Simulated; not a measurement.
# GeSe (Pnma): a many-body input that goes wrong, and its mend

Aim: the G0W0 gap of GeSe (Pnma). The first input has a fault.

Program: an electronic-structure code. Level of theory: G0W0 on PBE, plane waves, PAW. Results are calculated unless marked as measured.

The database entry behind the starting cell differs from later determinations by our own check (about 0.3 % short), so it need not match the best structure at ambient conditions.

**1. The structure**

It takes space group Pnma (No. 62, orthorhombic). Conventional cell: a = 10.790 Å, b = 3.820 Å, c = 4.380 Å, α = 90.00°, β = 90.00°, γ = 90.00°. Nearest to Ge lie 3 Se at 2.54 to 2.58 Å. Se has 3 Ge at 2.54 to 2.58 Å nearest. Farther neighbours and most contacts between anions are not listed.

As a file:

```cif
data_structure
_symmetry_space_group_name_H-M 'P 1'
_symmetry_Int_Tables_number 1
_cell_length_a 10.7900
_cell_length_b 3.8200
_cell_length_c 4.3800
_cell_angle_alpha 90.000
_cell_angle_beta 90.000
_cell_angle_gamma 90.000
_cell_volume 180.53
loop_
_atom_site_label
_atom_site_type_symbol
_atom_site_fract_x
_atom_site_fract_y
_atom_site_fract_z
_atom_site_occupancy
Ge1 Ge 0.12100 0.75000 0.89400 1
Ge2 Ge 0.62100 0.75000 0.60600 1
Ge3 Ge 0.37900 0.25000 0.39400 1
Ge4 Ge 0.87900 0.25000 0.10600 1
Se5 Se 0.85200 0.75000 0.49700 1
Se6 Se 0.35200 0.75000 0.00300 1
Se7 Se 0.64800 0.25000 0.99700 1
Se8 Se 0.14800 0.25000 0.50300 1
```

The cell and positions come from the Crystallography Open Database and are kept as given unless a step says otherwise. The default PAW set here is soft_2. Its files were made with PBE.

**2. First try**

input.yaml

```yaml
crystal:
  lattice:
    - [10.79, 0.0, 0.0]
    - [0.0, 3.82, 0.0]
    - [0.0, 0.0, 4.38]
  atoms:
    - { symbol: Ge, position: [0.121, 0.75, 0.894] }
    - { symbol: Ge, position: [0.621, 0.75, 0.606] }
    - { symbol: Ge, position: [0.379, 0.25, 0.394] }
    - { symbol: Ge, position: [0.879, 0.25, 0.106] }
    - { symbol: Se, position: [0.852, 0.75, 0.497] }
    - { symbol: Se, position: [0.352, 0.75, 0.003] }
    - { symbol: Se, position: [0.648, 0.25, 0.997] }
    - { symbol: Se, position: [0.148, 0.25, 0.503] }
kpoints:
  mp_grid: { grid: [2, 2, 2] }
hamiltonian:
  xc: pbe
scf:
  occupations: { method: fixed }
gw:
  n_empty_bands: 293
  ecut_chi: 80
  qp_bands: [v2, c2]
  qp_kpoints: band_edges
  screening: { model: contour_deformation }
```

Run with:

```sh
$ dft run input.yaml --threads 3 --pin off --max-ram 92160MiB --backend cuda --events-out ev --progress --plain --runs-dir out --devices 1 --max-vram 13GiB
```

Numbers of over 12 decimals in the logs are rounded to 6 here.

Log:

```text
GPUs: using 1 of 1 available (devices: 1).
Engine: dft, x86_64-unknown-linux-gnu
Pseudopotentials: kind: paw
Pseudopotential: Ge, paw, valence charge 14, recommended cutoff 420 eV (normal), Ge.paw
Pseudopotential: Se, paw, valence charge 16, recommended cutoff 420 eV (normal), Se.paw
Functional definition: PBE
  parameter kappa = 0.804
  parameter beta = 0.066725
  exchange = pbe_x(kappa = kappa, mu = beta*pi^2/3)
  correlation = pbe_c(beta = beta)
device memory: the entry about to start is reckoned to put 3.2 GiB on a device that reports 58.1 GiB free (of which the cap on the GPU budget leaves the run 13.0 GiB)
GPU FFT provider: cuFFT
GPU libraries: cuBLAS 13.8.2, cuFFT 12.4.0, cuSOLVER 12.3.4
Crystal: 8 atoms, lattice volume = 180.534 Å³
Basis set: ecut = 420 eV, 3547 PW (Γ)
Bands: 72, of which v1, the nominal top of the filled ones, is band 60 counted from 1 (59 counted from 0)
Symmetry: 8 space group operations
Space group: Pnma (ITA 62), of the structure as read, at distance tolerance 5.7e-5 Å
k-points: 8
Non-local potential: Ge, projectors of the file, l = 0: 2, l = 1: 2, l = 2: 3, l = 3: 1
Non-local potential: Se, projectors of the file, l = 0: 2, l = 1: 2, l = 2: 3, l = 3: 1
PAW form: soft (Blöchl's): semilocal exchange-correlation on the pseudo side does not see the compensation charge
PAW one-centre angular grid: Ge, 590 points (default); XC on 64 Gauss nodes
PAW one-centre angular grid: Se, 590 points (default); XC on 64 Gauss nodes
Initial density: superposition of atomic densities (neutral atoms: chi_scale 0, normalization atom), corrected by the library's trained network
Initial wavefunctions: pseudopotential atomic-orbital guess
GPU buffer pool allocated for 60750 grid points (all kernels)
GPU transforms: local potential and band sums: pruned to the plane-wave sphere, on 75×25×30
Functional: x = pbe(κ = 0.804, μ = 0.219515), c = pbe(β = 0.066725)
SCF iter   1: F=—  HF=-39056.871257 eV  |F-HF|=—  |Δ(HF+E_count)|=         —  Δρ=4.38e-3  dr2=8.11e-2  ethr=1.77e-3  ⟨swp⟩=4.6  Hψ=1742  notcnv=0  defer=72
preconditioner: auto → Resta (q_TF=auto, 2.549 Å⁻¹)  ε∞=2.8  [insulator: Δε(μ)=0.725 eV  Ē_g=18.651 eV  n_scr=56 (ndim 8)  ℏωp=24.7 eV  f_vac=0.000  ε∞_Penn≈2.8]
SCF iter   2: F=—  HF=-39056.849056 eV  |F-HF|=—  |Δ(HF+E_count)|=   2.22e-2  Δρ=1.85e-3  dr2=1.02e-2  ethr=6.76e-5  ⟨swp⟩=2.0  Hψ=756  notcnv=0  defer=76
SCF iter   3: F=—  HF=-39056.847233 eV  |F-HF|=—  |Δ(HF+E_count)|=   1.82e-3  Δρ=7.26e-4  dr2=1.24e-3  ethr=8.50e-6  ⟨swp⟩=2.0  Hψ=1033  notcnv=0  defer=76
SCF iter   4: F=—  HF=-39056.847165 eV  |F-HF|=—  |Δ(HF+E_count)|=   6.79e-5  Δρ=2.91e-4  dr2=1.84e-4  ethr=1.03e-6  ⟨swp⟩=2.0  Hψ=1033  notcnv=0  defer=76
SCF iter   5: F=—  HF=-39056.847211 eV  |F-HF|=—  |Δ(HF+E_count)|=   4.58e-5  Δρ=6.58e-5  dr2=6.53e-6  ethr=1.53e-7  ⟨swp⟩=2.0  Hψ=669  notcnv=0  defer=43
SCF iter   6: F=—  HF=-39056.847217 eV  |F-HF|=—  |Δ(HF+E_count)|=   6.25e-6  Δρ=2.65e-5  dr2=9.12e-7  ethr=5.44e-9  ⟨swp⟩=2.0  Hψ=1013  notcnv=0  defer=43
SCF iter   7: F=—  HF=-39056.847217 eV  |F-HF|=—  |Δ(HF+E_count)|=   1.61e-7  Δρ=9.34e-6  dr2=1.02e-7  ethr=7.60e-10  ⟨swp⟩=2.0  Hψ=853  notcnv=0  defer=43
SCF iter   8: F=-39056.847217 eV  HF=-39056.847217 eV  |F-HF|=7.73e-9  |Δ(HF+E_count)|=   1.30e-7  Δρ=1.77e-6  dr2=4.63e-9  ethr=8.33e-11  ⟨swp⟩=7.9  Hψ=1815  notcnv=0
SCF 1 converged in 8 iterations: F = -39056.847217 eV  dr2 = 4.63e-9
[...]
device memory: the entry about to start is reckoned to put 4.1 GiB on a device that reports 57.0 GiB free (of which the cap on the GPU budget leaves the run 13.0 GiB)
NSCF: frozen V_eff on 8 k-points
[...]
device memory: the entry about to start is reckoned to put 4.6 GiB on a device that reports 56.0 GiB free (of which the cap on the GPU budget leaves the run 13.0 GiB)
NSCF: frozen V_eff on 8 k-points
G₀W₀ screening: q 1/8
[... further progress lines ...]
SCF converged after 8 iterations
Free energy (F): -39056.847217 eV
Harris-Foulkes:  -39056.847217 eV  (|F-HF|=7.73e-9)
Internal energy: -39056.847217 eV  (E = F + TS)
E sigma→0 (E₀):  -39056.847217 eV
Fermi energy:    8.824392 eV
--- Per-component energies (eV) ---
  E_band       = -2044.724840
  E_kinetic    = 916.164724
  E_local      = -18639.113677  (includes V_loc(G=0)·N_el)
  E_nonlocal   = -725.297564
  E_hartree    = 8697.594059
  E_xc         = -719.778875
  E_vxc        = -651.126271  (∫ρ·V_xc dr)
  E_paw        = -15705.504384  (= ΣΔE_a)
  E_vpaw       = -340.537196  (= ΣTr[D̂ρ^β])
  E_aug_tail   = -0.001200  (compensation charges beyond the density's cutoff)
  E_ewald      = -12880.910302
  E_smearing   = -0.000000  (= −TS)
  E_closure    = 0.000000  (closes the sum)
  Σ components = -39056.847217   (vs F -39056.847217, Δ=0.00e0)
--- Band table (eV; the first three rows and the last of 8) ---
  k-point 0: bands = [... 56 lower, 7.6144, 7.7822, 8.0893, 8.8244, 9.5230, 11.5823, 11.6860, 11.6957, ... 8 higher]
  k-point 1: bands = [... 56 lower, 7.9114, 7.9114, 8.5263, 8.5263, 10.2445, 10.2445, 10.9681, 10.9681, ... 8 higher]
  k-point 2: bands = [... 56 lower, 7.4129, 7.4129, 7.6883, 7.6883, 10.0275, 10.0275, 10.1231, 10.1231, ... 8 higher]
  k-point 7: bands = [... 56 lower, 7.4085, 7.4085, 7.4085, 7.4085, 11.4593, 11.4593, 11.4593, 11.4593, ... 8 higher]
--- G₀W₀: contour deformation, 7 samples at zero and on the imaginary axis and 1 off it, 8 q-points, 293 empty bands' worth ---
  eigenvalues of the whole cell's RPA ε∞ on this k-mesh (on a slab, of 1 + 4πα/V) = 15.8800, 17.0182, 21.3508; static W/v taken at q = 0 is 0.069097
  bands read: the sum over 353 bands ends inside a degenerate multiplet in 7 slots, whose members it reads at an even weight; the widest, k=6: bands 353 to 356 (counted from 1) at 1/4 each
  gw.qp_kpoints: band_edges: 8 of 8 stored k-points solved, in 1 pass; an edge of the gap read off the rows below is read off those points alone
    ik  band        ε_KS         Σx   Σc(E_QP)       V_xc       Z   E_QP_lin       E_QP  E_QP is
     0    59      8.0893   -16.3574     1.7359   -14.3510  0.7444     7.8172     7.8187  root
     0    60      8.8244   -16.3861     1.1496   -15.0537  0.7579     8.6412     8.6416  root
     0    61      9.5230    -9.0213    -2.9892   -12.1001  0.7843     9.6126     9.6126  root
     0    62     11.5823    -7.7427    -4.1502   -11.9286  0.7515    11.6180    11.6179  root
     1    59      8.5263   -15.9920     1.0613   -14.7625  0.7533     8.3578     8.3582  root
     1    60      8.5263   -15.9920     1.0613   -14.7625  0.7533     8.3578     8.3582  root
     1    61     10.2445    -9.5609    -3.5354   -13.2748  0.7611    10.4235    10.4230  root
     1    62     10.2445    -9.5609    -3.5354   -13.2748  0.7611    10.4235    10.4230  root
     2    59      7.6883   -16.0601     1.3722   -14.4373  0.7532     7.4366     7.4377  root
     2    60      7.6883   -16.0601     1.3722   -14.4373  0.7532     7.4366     7.4377  root
     2    61     10.0275    -8.2809    -3.5177   -11.8632  0.7706    10.0923    10.0922  root
     2    62     10.0275    -8.2809    -3.5177   -11.8632  0.7706    10.0923    10.0922  root
     3    59      7.3470   -15.9195     1.7032   -13.9050  0.7445     7.0337     7.0358  root
     3    60      7.3470   -15.9195     1.7032   -13.9050  0.7445     7.0337     7.0358  root
[...]
6    62     10.3804    -9.1735    -3.6603   -12.9857  0.7639    10.5326    10.5322  root
     7    59      7.4085   -16.2098     1.6663   -14.2454  0.7469     7.1086     7.1103  root
     7    60      7.4085   -16.2098     1.6663   -14.2454  0.7469     7.1086     7.1103  root
     7    61     11.4593    -8.4138    -3.7047   -12.2439  0.7720    11.5849    11.5846  root
     7    62     11.4593    -8.4138    -3.7047   -12.2439  0.7720    11.5849    11.5846  root
```

Run time: 18 s. Hardware: 1 × NVIDIA H100 80GB HBM3 (shared by 6 runs) with 3 threads of AMD EPYC 7R13 (Zen 3), shared host; peak memory 1.4 GiB; 13 s of CPU time.

In the SCF lines HF is the Harris–Foulkes energy and dr2 the Hartree energy of the density residual, in eV; the loop may stop once dr2 is under the threshold and the program's other checks hold. Hψ counts applications of the Hamiltonian.

Q: What is the fault?

The run ended normally, though the input holds a fault or crude settings.

The fault: G0W0 on a mesh far too coarse. So few points can't sample the density or the screening, and the band edges may lie elsewhere in the zone.

It printed a gap of 0.97 eV, which is an artefact of the settings.

**3. A better input**

G0W0 replaces the xc potential by the self-energy, built once from these orbitals. Only a window of levels is corrected, while the sums run over the empty bands that the input names.

Changes to input.yaml since step 2:

```diff
@@ -15,3 +15,3 @@
 kpoints:
-  mp_grid: { grid: [2, 2, 2] }
+  mp_grid: { grid: [2, 4, 4] }
 hamiltonian:
@@ -21,4 +21,4 @@
 gw:
-  n_empty_bands: 293
-  ecut_chi: 80
+  n_empty_bands: 498
+  ecut_chi: 114
   qp_bands: [v2, c2]
```

Log:

```text
GPUs: using 1 of 1 available (devices: 1).
[...]
GPU FFT provider: cuFFT
GPU libraries: cuBLAS 13.8.2, cuFFT 12.4.0, cuSOLVER 12.3.4
Crystal: 8 atoms, lattice volume = 180.534 Å³
Basis set: ecut = 420 eV, 3547 PW (Γ)
Bands: 72, of which v1, the nominal top of the filled ones, is band 60 counted from 1 (59 counted from 0)
Symmetry: 8 space group operations
[...]
k-points: 18 of 32
[...]
GPU buffer pool allocated for 60750 grid points (all kernels)
[...]
SCF iter   1: F=—  HF=-39057.960856 eV  |F-HF|=—  |Δ(HF+E_count)|=         —  Δρ=1.20e-3  dr2=2.92e-3  ethr=1.77e-3  ⟨swp⟩=4.7  Hψ=3907  notcnv=0  defer=169
[...]
SCF iter   6: F=-39057.959961 eV  HF=-39057.959961 eV  |F-HF|=2.80e-8  |Δ(HF+E_count)|=   6.91e-7  Δρ=8.03e-6  dr2=8.71e-8  ethr=8.33e-11  ⟨swp⟩=8.4  Hψ=4827  notcnv=0
SCF 1 converged in 6 iterations: F = -39057.959961 eV  dr2 = 8.71e-8
[...]
0    59      8.0614   -16.3148     1.5029   -14.3697  0.7445     7.6150     7.6194  root
     0    60      8.7937   -16.4935     1.0301   -15.0888  0.7542     8.4170     8.4192  root
     0    61      9.5286    -8.6635    -3.4521   -12.1042  0.7721     9.5173     9.5173  root
     0    62     11.5444    -7.9055    -4.0351   -11.9070  0.7630    11.5108    11.5108  root
     1    59      8.5459   -16.6621     1.1032   -15.1857  0.7529     8.1703     8.1726  root
     1    60      8.6624   -16.4026     0.9159   -15.1380  0.7540     8.3118     8.3136  root
     1    61      9.9320    -8.7047    -3.5874   -12.3092  0.7703     9.9490     9.9490  root
     1    62     10.4118    -9.4416    -3.6533   -13.1510  0.7701    10.4679    10.4679  root
[...]
15    59      7.2763   -15.5597     1.3645   -13.7629  0.7418     6.8394     6.8440  root
    15    60      7.2763   -15.5597     1.3645   -13.7629  0.7418     6.8394     6.8440  root
    15    61     10.3731    -9.3487    -3.6209   -12.9991  0.7678    10.4026    10.4026  root
    15    62     10.3731    -9.3487    -3.6209   -12.9991  0.7678    10.4026    10.4026  root
[key lines of the parts left out:]
SCF converged after 6 iterations
Free energy (F): -39057.959961 eV
Fermi energy:    8.793721 eV
```

It took 36 s on 1 × NVIDIA H100 80GB HBM3 (shared by 6 runs) with 3 threads; peak memory 2.5 GiB; 59 s of CPU time.

Numbers from this step:

```
bands summed                                 : 558
RPA ε∞ on this mesh (eigenvalues)            : 13.16, 14.10, 21.59
plane waves in the screening matrix          : 507
q-points in the mesh                         : 32
G0W0 gap on the mesh                         : 1.098 eV
k of the valence top                         : 0, 0, 0
k of the conduction bottom                   : 0, 0, 0
starting gap on the mesh                     : 0.7349 eV
Z at the valence top                         : 0.7542
Z at the conduction bottom                   : 0.7721
least direct G0W0 gap on the computed points : 1.098 eV
```

The gap on the mesh goes from 0.73 eV to 1.10 eV, a correction of +0.36 eV. Between the two edge states, bare exchange in place of the xc potential would open the gap by 4.85 eV, and correlation takes back 4.48 eV.

**4. What came out**

| Item | Value |
| --- | --- |
| first try | converged after 18 s |
| better run | G0W0 gap on the mesh 1.10 eV (2×4×4 mesh, 498 empty bands, screening to 114 eV) |

**Reading.** The second run differs in: mesh, empty bands and screening cutoff (eV). Bands and cutoff are finite, so the gap is not at the basis limit. The miss can reach some tenths of an eV and take either sign; the mesh is an error of its own. The 2×4×4 mesh is coarse for this cell (its supercell is 15 Å along the shortest edge). The RPA ε∞ on it, from the PBE start, is 13.16, 14.10 and 21.59; such meshes misread the long-range screening, most where the gap is narrow. The many-body steps are scalar-relativistic: spin-orbit coupling is not in them.

[Paths, hosts, dates, memory and timing lines, banners, echoed tables and standing remarks are left out of the program output.]

[Logs are printed without paths, hosts, clocks, repeated set-up lines and the standing remarks that a program may print on its own settings, such as how far it seeks lower states.]

[Runs of the session that timed out or met a known fault of the program may be left out.]

[Cells called generated may have been cut or substituted from an entry of the Crystallography Open Database or the Materials Project.]

[Hosts, paths, dates, database ids (printed as entryN), source tags and the programs' standing remarks are cut or masked in the printed files.]
